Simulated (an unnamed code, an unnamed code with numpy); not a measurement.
# HfO2: Seebeck coefficient, 600 K against p-type doping, fitted and tested on a withheld row

System: HfO2, 4 Hf and 8 O in the cell, space group P2_12_12. Cell as run: a = 5.132, b = 5.135, c = 4.893 Å, angles 90.0, 90.0, 90.0°, 12 atoms. From the study “Band extrema and thermoelectric coefficients of HfO2”.

Method: DFT PBEsol, scalar-relativistic, plane waves, PAW; PAW set soft_1 (unnamed code). Settings shared by all rows: cutoff 600 eV. Semilocal functionals usually give gaps that are too small, and light masses that are too light along with them. Spin–orbit coupling is left out, which can shift and split bands of the heavier elements.

Boltzmann transport in rigid bands with a constant relaxation time, without phonon drag. Mean of the diagonal.

Results; the value marked ? is withheld:

```tsv
p-type doping (cm⁻³)	Seebeck coefficient, 600 K (μV/K)
1.000e17	1016.0
1.000e18	817.6
3.000e18	723.0
1.000e19	619.3
3.000e19	?
1.000e20	422.1
3.000e20	330.1
1.000e21	234.1
```

**Question.** What Seebeck coefficient, 600 K should the row at p-type doping = 3.000e19 cm⁻³ hold? Fit a suitable law to the other rows.

**Law.** For a non-degenerate semiconductor the Seebeck coefficient moves by (k/e) ln 10 = 198 μV/K for each decade of carriers, a straight line in log10 n. Only rows with |S| over 200 μV/K (a picked bound, near the onset of degeneracy) and past any maximum of |S| are used. In symbols, S = c0 + c1 log10 n, with Seebeck coefficient, 600 K in μV/K.

**Fit.** Least squares on 7 rows: the means are 19.1363 for log10 n and 594.6 for the value; the sums about the means are Sxx = 12.325 and Sxy = -2417.12. So c1 = Sxy/Sxx = -196.115 and c0 = 594.6 − c1 × 19.1363 = 4347.5.

```tsv
p-type doping (cm⁻³)	log10 n	computed	fit	computed − fit
1.000e17	17	1016.0	1013.55	2.45
1.000e18	18	817.6	817.43	0.17
3.000e18	18.477	723.0	723.88	-0.88
1.000e19	19	619.3	621.31	-2.01
1.000e20	20	422.1	425.20	-3.10
3.000e20	20.477	330.1	331.65	-1.55
1.000e21	21	234.1	229.09	5.01
```

The slope is -196 μV/K a decade, 99 % of the non-degenerate 198.

**Prediction.** At p-type doping = 3.000e19 cm⁻³, log10 n = 19.477, so the law predicts 527.77 μV/K. The computed value is 524.9 μV/K, 2.87 below the prediction (0.5 % of it). The row lies between fitted rows, so this is an interpolation. The miss is about equal to the rms residual of the fit, 2.62.

Wall times in the study that this comes from, which may hold more runs than are used here (unnamed code, PBEsol, HfO2, 12 atoms, k-mesh 4×4×4, cutoff 600 eV), all on 8 threads of Arm Neoverse V1, shared host:

| run | dense mesh | runs | wall time |
| --- | --- | --- | --- |
| SCF | – | 1 | 8.2 s |
| cell relaxation | – | 2 | 26 to 84 s each |
| SCF, dense-mesh levels and bands, from a saved state | 8×8×10 | 1 | 71 s |
| SCF and states at listed k-points, from a saved state | – | 1 | 81 s |

Each time is that of one step. Some steps read the files of earlier runs, which need not all be listed here.

[Launcher and loader lines and one remark on files are left out of these logs.]

[Logs are printed without paths, hosts, clocks, repeated set-up lines and the standing remarks that a program may print on its own settings, such as how far it seeks lower states.]

[Hosts, paths, dates, database ids (printed as entryN), source tags and the programs' standing remarks are cut or masked in the printed files.]
